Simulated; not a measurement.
# V_O in SnO2 (P4_2/mnm): charge-transition levels and formation energies

Aim: at which Fermi levels does V_O in SnO2 (P4_2/mnm) change its charge? The model is a cell of 36 host atoms with 1 O taken out.

Calculated with an electronic-structure code; place-levels on r2SCAN runs: charge-transition levels and formation energies with image-charge correction and potential alignment at the atomic sites; PAW set soft_1.

**What experiment says.**

For SnO2, rutile (undoped SnO2, value from earlier experiment), “Tunable Transparent Conductors Based on SnO2: Theoretical and Experimental Studies of Codoping” (2024, pmc:11656248) quotes earlier work: band gap (band gap of undoped SnO2, quoted experimental value) about 3.6 eV [Literature value quoted in passing in the theory part as a benchmark; sample form …].

**1. The structure**

The cell holds 35 atoms: 12 Sn and 23 O. Its edges and angles: a = 6.728 Å, b = 6.728 Å, c = 9.602 Å, α = 90.0°, β = 90.0°, γ = 90.0°. It derives from SnO2 (space group P4_2/mnm). Nearest the centre at fractional (0.500, 0.694, 0.500): Sn14 at 2.06 Å, Sn27 at 2.07 Å, Sn16 at 2.07 Å, O18 at 2.61 Å, O33 at 2.92 Å, O22 at 2.92 Å, O21 at 2.92 Å, O34 at 2.92 Å.

Coordinates:

```xyz
35
Lattice="4.7578 4.7578 0.0000 -4.7578 4.7578 0.0000 0.0000 0.0000 9.6020" Properties=species:S:1:pos:R:3 pbc="T T T"
Sn   -2.3789    2.3789    1.6003
Sn    2.3789    2.3789    1.6003
Sn    0.0000    0.0000    0.0000
Sn    0.0000    4.7578    0.0000
O    -3.8345    3.8345    1.6003
O     0.9233    3.8345    1.6003
O    -0.9233    0.9233    1.6003
O    -0.9233    5.6810    1.6003
O     1.4556    1.4556    0.0000
O     1.4556    6.2134    0.0000
O    -1.4556    3.3022    0.0000
O     3.3022    3.3022    0.0000
Sn   -2.3789    2.3789    4.8010
Sn    2.3789    2.3789    4.8010
Sn    0.0000    0.0000    3.2007
Sn    0.0000    4.7578    3.2007
O    -3.8345    3.8345    4.8010
O     0.9233    3.8345    4.8010
O    -0.9233    0.9233    4.8010
O     1.4556    1.4556    3.2007
O     1.4556    6.2134    3.2007
O    -1.4556    3.3022    3.2007
O     3.3022    3.3022    3.2007
Sn   -2.3789    2.3789    8.0017
Sn    2.3789    2.3789    8.0017
Sn    0.0000    0.0000    6.4014
Sn    0.0000    4.7578    6.4014
O    -3.8345    3.8345    8.0017
O     0.9233    3.8345    8.0017
O    -0.9233    0.9233    8.0017
O    -0.9233    5.6810    8.0017
O     1.4556    1.4556    6.4014
O     1.4556    6.2134    6.4014
O    -1.4556    3.3022    6.4014
O     3.3022    3.3022    6.4014
```

The host's dielectric constants go in as inputs: (4.60, 4.60, 4.91) for the electrons alone, (13.48, 13.48, 10.42) with the ions, from a response run on this crystal (DFPT, PBEsol) at that run's own cell.

The cell's shortest repeat is 6.7 Å.

**2. Charge states**

A transition level is the Fermi level at which two charge states cost the same, so each charge needs its own total energy, at its own relaxed structure.

Each atom starts 0.05 Å or so off its site in a random direction: a symmetric start keeps its symmetry, and would miss off-centre moves and Jahn–Teller distortions. Forces are taken at one point at (¼, ¼, ¼). The cell holds 1 electron more than the neutral one, with a uniform background that keeps it neutral on the whole. The electron count is odd, so at least one spin is unpaired; this run locks the moment at 1 μB.

The sampling was tested on the host first: at the k-points planned (1x1x1 shifted 0.25 0.25 0.25) its energy lies 0.000 eV an atom from the dense-mesh value, under the bound of 0.02 eV set for this test; that bounds the host's error, not the defect's.

One of the inputs; charge, spin and start change from state to state.

Contents of qm1_M1.relax/input.yaml:

```yaml
crystal:
  lattice:
    - [4.75775154, 4.75775154, 0.0]
    - [-4.75775154, 4.75775154, 0.0]
    - [0.0, 0.0, 3.20068146]
  atoms:
    - { symbol: Sn, position: [0.0, 0.5, 0.5] }
    - { symbol: Sn, position: [0.5, 0.0, 0.5] }
    - { symbol: Sn, position: [0.0, 0.0, 0.0] }
    - { symbol: Sn, position: [0.5, 0.5, 0.0] }
    - { symbol: O, position: [0.0, 0.80594277, 0.5] }
    - { symbol: O, position: [0.5, 0.30594277, 0.5] }
    - { symbol: O, position: [0.0, 0.19405723, 0.5] }
    - { symbol: O, position: [0.5, 0.69405723, 0.5] }
    - { symbol: O, position: [0.30594277, 0.0, 0.0] }
    - { symbol: O, position: [0.80594277, 0.5, 0.0] }
    - { symbol: O, position: [0.19405723, 0.5, 0.0] }
    - { symbol: O, position: [0.69405723, 0.0, 0.0] }
  supercell: [1, 1, 3]
  defects: [{ vacancy: 19 }]
total_charge: -1
basis:
  ecutwfc: 500
  xc_grid: 2
hamiltonian:
  xc: r2scan
  pseudopotentials: { kind: paw, paw: { folder: soft_1 } }
kpoints:
  mp_grid: { grid: [1, 1, 1], shift: [0.25, 0.25, 0.25] }
magnetization:
  spin_polarized: true
  initial_magnetization: 1
  spin_locking: { lock_magnetization: hard }
scf:
  occupations: { method: fixed }
  max_iter: 100
output:
  forces: true
  charged_corrections: { epsilon: [4.6, 4.6, 4.91], static_epsilon: [13.48, 13.48, 10.42] }
relax:
  f_tol: 0.02
  max_steps: 80
  random_displacement: { amplitude: 0.05, seed: 938 }
checkpoint:
  write: "../qm1_M1.relax.run"
  compress: false
  write_wavefunctions: true
  write_every: 100000
```

Command:

```
dft run input.yaml --threads 4 --pin off --max-ram 7536MiB --backend cpu --events-out ev --progress --plain --runs-dir out
```

The relaxed structure is kept and the sampling changed to a 2×2×2 shifted mesh.

The run of this state that the levels use, under r2SCAN:

Contents of qm1_M1.point/input.yaml:

```yaml
crystal:
  checkpoint: "../qm1_M1.relax.run"
  host: checkpoint
total_charge: -1
basis:
  ecutwfc: 500
  xc_grid: 2
hamiltonian:
  xc: r2scan
  pseudopotentials: { kind: paw, paw: { folder: soft_1 } }
kpoints:
  mp_grid: { grid: [2, 2, 2], shift: [0.5, 0.5, 0.5] }
magnetization:
  spin_polarized: true
  initial_magnetization: 1
  spin_locking: { lock_magnetization: hard }
scf:
  occupations: { method: fermi_dirac, width: 0.01 }
  max_iter: 100
output:
  forces: true
  eigenvalues: true
  charged_corrections:
    epsilon: [4.6, 4.6, 4.91]
    static_epsilon: [13.48, 13.48, 10.42]
    defect_position: [0.5, 0.694057, 0.5]
  eigenstates: { localisation: true }
  populations: true
  efg: {}
  band_densities: [{ bands: [v1, v1] }, { bands: [c1, c1] }]
  write_density: true
  write_potential: true
  volumetric_format: npy
checkpoint:
  read: "../qm1_M1.relax.run"
  write: "../qm1_M1.point.run"
  compress: false
  write_wavefunctions: false
  write_every: 100000
```

Relaxations under r2SCAN at one point at (¼, ¼, ¼); times on 4 threads of Arm Neoverse V2, shared host:

| charge | moment (μB) | occupations | outcome | steps | largest displacement against the far atoms (Å) | time |
| --- | --- | --- | --- | --- | --- | --- |
| −1 | 1 | fixed | converged | 8 | 0.21 | 1.9 min |
| 0 | 0 | fixed | converged | 5 | 0.06 | 31 s |
| +1 | 1 | fixed | converged | 6 | 0.12 | 79 s |
| +2 | 0 | fixed | converged | 6 | 0.28 | 36 s |

Single points under r2SCAN at a 2×2×2 shifted mesh; times on 4 threads of Arm Neoverse V2, shared host:

| charge | moment (μB) | occupations | outcome | time |
| --- | --- | --- | --- | --- |
| −1 | 1 | fermi-dirac | converged | 80 s |
| 0 | 0 | fermi-dirac | converged | 25 s |
| +1 | 1 | fermi-dirac | converged | 65 s |
| +2 | 0 | fermi-dirac | converged | 29 s |

Distances (Å) from the ideal centre to the nearest atoms after relaxation with r2SCAN:

| charge | moment (μB) | 1. | 2. | 3. | 4. | 5. | 6. |
| --- | --- | --- | --- | --- | --- | --- | --- |
| −1 | 1 | Sn 1.87 | Sn 2.01 | Sn 2.02 | O 2.76 | O 2.90 | O 2.90 |
| 0 | 0 | Sn 2.00 | Sn 2.00 | Sn 2.01 | O 2.66 | O 2.88 | O 2.88 |
| +1 | 1 | Sn 2.12 | Sn 2.12 | Sn 2.18 | O 2.52 | O 2.85 | O 2.86 |
| +2 | 0 | Sn 2.25 | Sn 2.25 | Sn 2.33 | O 2.36 | O 2.82 | O 2.83 |

**3. Levels against the band edges, r2SCAN**

A charged cell interacts with its images and the background, and its potential has another zero than the host's. place-levels removes the first by a point-charge model, screened by the static dielectric constant since the ions have relaxed around the charge, and the second by comparing potentials at atoms far from the defect.

The host is a run of the defect-free crystal in the same cutoffs, grids and k-points, so that basis and sampling errors cancel in part in the differences. Its band edges come from a run of the primitive cell that searches the zone for them. The host is run in a cell of 12 atoms on a matching mesh. Chemical potentials are energies per atom of O (O2 molecule), run with the same functional and cutoff.

Contents of levels.point.yaml:

```yaml
host:
  run: host.point.run
  levels_from: { run: edges.point.run }
states: [qm1_M1.point.run, q0.point.run, qp1_M1.point.run, qp2.point.run]
geometry_from:
  qm1_M1.point.run: qm1_M1.relax.run
  q0.point.run: q0.relax.run
  qp1_M1.point.run: qp1_M1.relax.run
  qp2.point.run: qp2.relax.run
  host.point.run: host.relax.run
chemical_potentials:
  O:
    energy: -565.989614
    dataset: <sha256 of the dataset>
epsilon: [4.6, 4.6, 4.91]
static_epsilon: [13.48, 13.48, 10.42]
vertical:
  - { from: qm1_M1.point.run, to: qm1_M1.point_neutral.run }
  - { from: qp1_M1.point.run, to: qp1_M1.point_neutral.run }
  - { from: qp2.point.run, to: qp2.point_neutral.run }
```

Command:

```
dft place-levels levels.point.yaml -- --threads 4 --pin off --max-ram 7536MiB
```

Numbers of over 12 decimals in the logs are rounded to 6 here.

Log:

```text
[... repeated set-up lines and file paths are left out, and long positions are rounded to six places ...]
(+2/+1) 1.073 eV above the valence edge, 0.722 eV under the conduction edge
(+1/0) 1.430 eV above the valence edge, 0.365 eV under the conduction edge
(0/-1) 2.015 eV above the valence edge (+3.462 eV without the band-filling correction), in the conduction band
formation energy of charge +2: +2.112 eV with the Fermi level at the valence edge
formation energy of charge +1: +3.185 eV with the Fermi level at the valence edge
formation energy of charge 0: +4.615 eV with the Fermi level at the valence edge
formation energy of charge -1: +6.630 eV with the Fermi level at the valence edge
vertical -1 to 0: no energy, since no alignment is typed
  the change from vertical[0].from (qm1_M1.point.run) to vertical[0].to (qm1_M1.point_neutral.run): by its potential at epsilon [4.6, 4.6, 4.91] it stands at 0.500 0.852 0.490, with an rms radius of about 2.8 Å (1.2 2.0 1.7 Å across the planes of the cell's [...]
vertical +1 to 0: no energy, since no alignment is typed
  the change from vertical[1].from (qp1_M1.point.run) to vertical[1].to (qp1_M1.point_neutral.run): by its potential at epsilon [4.6, 4.6, 4.91] it stands at 0.499 0.655 0.500, with an rms radius of about 2.6 Å (1.2 1.5 1.7 Å across the planes of the cell's [...]
vertical +2 to 0: no energy, since no alignment is typed
  the change from vertical[2].from (qp2.point.run) to vertical[2].to (qp2.point_neutral.run): by its potential at epsilon [4.6, 4.6, 4.91] it stands at 0.497 0.644 0.501, with an rms radius of about 2.9 Å (1.4 1.7 2.0 Å across the planes of the cell's [...]
  edges by r2scan of host.levels_from (edges.point.run), its mesh sampled to repeats of 28.55 Å (the valence edge +0.291 eV and the conduction edge -1.541 eV from those of the host's own run), gap 1.795 eV; the host is sampled to repeats of 19.03 Å
  the defect's cells are sampled to repeats of 19.03 Å, like sampling
  charge +2: -85565.1775 eV with its correction of +0.766 eV, at epsilon [13.48, 13.48, 10.42], aligned at sites: -0.0142 eV, mean over 21 atomic sites at or beyond 3.36 Å from the defect at [0.5000, 0.6941, 0.5000], with +0.170094 for the charge's moments [...]
  charge +1: -85555.1705 eV with its correction of +0.100 eV, at epsilon [13.48, 13.48, 10.42], aligned at sites: -0.0986 eV, mean over 21 atomic sites at or beyond 3.36 Å from the defect at [0.5000, 0.6941, 0.5000], with +0.069644 for the charge's moments [...]
  charge 0: +0.000 eV for its dipole among its images, +0.000 omitted
  charge -1: -85532.4104 eV with its correction of +0.345 eV, at epsilon [13.48, 13.48, 10.42], aligned at sites: -0.1467 eV, mean over 21 atomic sites at or beyond 3.36 Å from the defect at [0.5000, 0.6941, 0.5000], with -0.063478 for the charge's moments [...]
  of states[3] (qp2.point.run): it parts from the run at its places by a charge that spreads by about 1.7 Å along one vector (1.2 Å or more is wide), by its potential at epsilon [4.6, 4.6, 4.91], taken for that of held ions (one typed too small widens it), [...]
  of states[2] (qp1_M1.point.run): it parts from the run at its places by a charge that spreads by about 1.5 Å along one vector (1.2 Å or more is wide), by its potential at epsilon [4.6, 4.6, 4.91], taken for that of held ions (one typed too small widens it), [...]
  of states[1] (q0.point.run): its displacements don't fall off away from the defect: farther atoms stand 0.023 Å off the host's places. [...]
  of states[0] (qm1_M1.point.run): it parts from the run at its places by a charge that spreads by about 2 Å along one vector (1.2 Å or more is wide), by its potential at epsilon [4.6, 4.6, 4.91], taken for that of held ions (one typed too small widens it), [...]
  of vertical[0].from (qm1_M1.point.run): stability_check_not_made; [...]
  of vertical[1].from (qp1_M1.point.run): its displacements don't fall off away from the defect: farther atoms stand 0.024 Å off the host's places. [...]
  of vertical[1].to (qp1_M1.point_neutral.run): its displacements don't fall off away from the defect: farther atoms stand 0.024 Å off the host's places. [...]
  of vertical[2].from (qp2.point.run): its displacements don't fall off away from the defect: farther atoms stand 0.037 Å off the host's places. [...]
  of vertical[2].to (qp2.point_neutral.run): its displacements don't fall off away from the defect: farther atoms stand 0.037 Å off the host's places. [...]
```

It took 0.33 s on 4 threads of Arm Neoverse V2, shared host.

(Continued in part 2 of 2.)

[Logs are printed without paths, hosts, clocks, repeated set-up lines and the standing remarks that a program may print on its own settings, such as how far it seeks lower states.]

[Hosts, paths, dates, database ids (printed as entryN), source tags and the programs' standing remarks are cut or masked in the printed files.]

[Where a table of states has a column of steps, it counts the stored structures, which are thinned; the runs took as many ionic steps or more.]

[A defect's name tells the site on which it was built; relaxed atoms can leave that site.]

[For some hosts the program warned that the k-mesh of the response run may be too coarse for force constants and the static dielectric constant; such warnings are not shown here.]
